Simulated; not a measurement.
# Collinear magnetic orders of GdSi2Ag2, part 2 of 2

Aim: find out whether GdSi2Ag2 carries moments, and which collinear order costs least.

Plane-wave spin-polarised DFT; first run at LDA; each input names its own settings.

So far. Step 2 (Run 1 (ferro +)): The run ends ferromagnetic, with moments up to 6.93 μB. Step 3 (Run 2 (antiferro q=(0,0,1/2) +−)): The run ends antiferromagnetic, with moments up to 6.93 μB, 0.949 meV an atom above the first run in free energy.

The database entry behind the starting cell has ideal inner coordinates that were not refined, so it need not match the best structure at ambient conditions.

In doubt: couplings from runs with rigid moments are approximate, which bears on exchange couplings and what follows from them.

## (4) Run 3 (antiferro q=(1/2,1/2,1/2) +−) (continued)

Level of this step: LDA; plane-wave spin-polarised DFT, collinear, default PAW files, self-consistent single point.

Site moment by atom:

```
atom  site moment (μB)
 Gd1              6.93
 Gd2             -6.93
 Si3              0.01
 Si4             -0.01
 Si5              0.01
 Si6             -0.01
 Ag7              0.00
 Ag8              0.00
 Ag9              0.00
Ag10              0.00
```

The run ends antiferromagnetic, with moments up to 6.93 μB, 0.551 meV an atom above the first run in free energy.

## (5) Run 4 (antiferro q=(0,1/2,0) +−)

A self-consistent run from these starting moments shows which magnetic state they lead to.

This order needs a doubled cell of 10 atoms.

This run holds the same structure in another cell (a 12.212 → 6.106 Å, b 10.709 → 12.212 Å, c 4.151 → 6.106 Å, α 90.0 → 140.3°, β 70.1 → 140.3°, γ 28.7 → 57.5°).

Input file input.yaml:

```yaml
crystal:
  lattice:
    - [-2.0755, 2.0755, 5.3545]
    - [4.151, -4.151, 10.709]
    - [2.0755, 2.0755, -5.3545]
  atoms:
    - { symbol: Gd, position: [0.0, 0.0, 0.0], spin: 7.0 }
    - { symbol: Gd, position: [0.0, 0.5, 0.0], spin: -7.0 }
    - { symbol: Si, position: [0.375, 0.1875, 0.0] }
    - { symbol: Si, position: [0.375, 0.6875, 0.0] }
    - { symbol: Si, position: [0.625, 0.3125, 0.0] }
    - { symbol: Si, position: [0.625, 0.8125, 0.0] }
    - { symbol: Ag, position: [0.75, 0.125, 0.5] }
    - { symbol: Ag, position: [0.75, 0.625, 0.5] }
    - { symbol: Ag, position: [0.25, 0.375, 0.5] }
    - { symbol: Ag, position: [0.25, 0.875, 0.5] }
magnetization:
  spin_polarized: true
kpoints:
  mp_grid: { grid: [16, 8, 16] }
hamiltonian:
  xc: lda
scf:
  occupations: { method: fermi_dirac, width: 0.05 }
  lower_state_search: "off"
checkpoint:
  write: ground.run
  compress: false
  write_wavefunctions: false
  write_every: 100000
```

Started as:

```sh
$ dft run input.yaml --threads 4 --pin off --max-ram 8192MiB --backend cpu --events-out ev --progress --plain --runs-dir out
```

Numbers of over 12 decimals in the logs are rounded to 6 here.

What it wrote:

```text
[...]
Crystal: 10 atoms, lattice volume = 184.525 Å³
Basis set: ecut = 420 eV, 3577 PW (Γ), FFT grids on a1+a3, a2+2a3, a3
Bands: 86, of which v1, the nominal top of the filled ones, is band 64 counted from 1 (63 counted from 0)
Symmetry: 4 space group operations
[...]
k-points: 554 of 2048
[...]
Starting moments: Σ|m| = 14 μB on 2 of 10 sites
[...]
Free energy (F): -50524.833238 eV
[...]
Internal energy: -50524.806225 eV  (E = F + TS)
E sigma→0 (E₀):  -50524.819732 eV
Entropy (-TS):   -0.027013 eV (-2.701 meV/atom)
Fermi energy:    14.163255 eV
[...]
[key lines of the parts left out:]
SCF converged after 17 iterations
Magnetization: 0.0000 μB (64.0000 up, 64.0000 down)
```

The job ended after 2.3 min (4 threads of Intel Xeon Platinum 8488C (Sapphire Rapids), shared host; peak memory 6.6 GiB; 9.2 min of CPU time).

The run ends antiferromagnetic, with moments up to 6.93 μB.

## (6) Ranking

Lowest of the starts tried; no proof of the ground state. Ranking, by row:

```
                 typed order        final state  order kept  energy over the lowest (meV an atom)  energy (meV a magnetic atom)  largest moment (μB)  net moment (μB a cell)  atoms
                     ferro +      ferromagnetic         yes                                     0                             0                6.932                   6.954      5
    antiferro q=(0,1/2,0) +-  antiferromagnetic         yes                                 0.028                         0.138                6.934                       0     10
antiferro q=(1/2,1/2,1/2) +-  antiferromagnetic         yes                                 0.551                         2.753                 6.93                       0     10
    antiferro q=(0,0,1/2) +-  antiferromagnetic         yes                                 0.949                         4.745                6.925                       0     10
```

## (7) Do the couplings give these energies?

Couplings from a run on the lowest state (rigid moments), the nearest shells, then any above a tenth of the largest J:

```
 pair  distance (Å)  mean J (meV)  range within the shell (meV)
Gd–Gd          4.15         0.509                             0
Gd–Gd          5.87        -0.262                             0
Gd–Gd          6.11         0.177                             0
Gd–Gd          8.30        -0.172                             0
Gd–Gd          8.47       -0.0212                             0
Gd–Gd          9.28       -0.0401                             0
Gd–Gd         10.31       -0.0146                             0
Gd–Gd         10.71        -0.141                             0
```

With E = −Σ J e·e over ordered pairs, summed pair by pair out to 11.74 Å, the orders cost (meV a magnetic atom):

```
                 typed order  self-consistent  from the couplings
                     ferro +              0.0                 0.0
    antiferro q=(0,1/2,0) +-              0.1                -0.3
antiferro q=(1/2,1/2,1/2) +-              2.8                 1.9
    antiferro q=(0,0,1/2) +-              4.7                 3.8
```

## (8) Summary of results

```json
{"lowest state found": "ferromagnetic (typed ferro +)", "largest site moment in that state": "6.93 μB", "net moment a cell in that state": "6.95 μB", "next state": "antiferromagnetic, 0.138 meV a magnetic atom higher"}
```

Of the runs that finished, the ferromagnetic state from the start «ferro +» lies lowest, with moments up to 6.93 μB, 0.14 meV a magnetic atom below the next, an antiferromagnetic state. The two lowest states lie so close that the mesh, the functional or spin–orbit coupling could swap them. The moments on Gd change by no more than 1 % between the orders, so they keep their size. A coupling run on the lowest state with moments reads a negative rotation (-0.52 meV a cell at q = (0.06, 0.31, -0.31) of its cell, a point of a coarse mesh), so another order, collinear or not, may lie lower; for orders in the ranking the self-consistent energies outweigh this reading. The couplings rank the orders otherwise than the self-consistent runs; why was not tested. These are free energies at a smearing of 0.05 eV; extrapolated to zero width the step to the next state is 0.0242 meV a magnetic atom.

**Limits.** Only free energies at a smearing of 0.05 eV are compared; with states at the Fermi level the differences shift at zero width. Only 4 distinct collinear end states were compared; further patterns, canted and longer-period orders are not in the ranking. The cell is a database entry; whether it is the phase that this substance takes at low temperature was not checked, so the results belong to this structure alone. The program's own search for lower states was off in the run that this rests on. Without a U the 4f levels lie too near the Fermi level, which distorts moments, couplings and any orbital moment. The 4f shell is half filled, so it carries no orbital moment to first order.

[Logs and program files are shortened in this print: banners, set-up blocks, solver, clock and traceback lines can be left out without a mark of their own.]

[Logs are printed without paths, hosts, clocks, repeated set-up lines and the standing remarks that a program may print on its own settings, such as how far it seeks lower states.]

[Hosts, paths, dates, database ids (printed as entryN), source tags and the programs' standing remarks are cut or masked in the printed files.]

[Where a cell is said to come from a database of computed structures, the database is the Materials Project.]
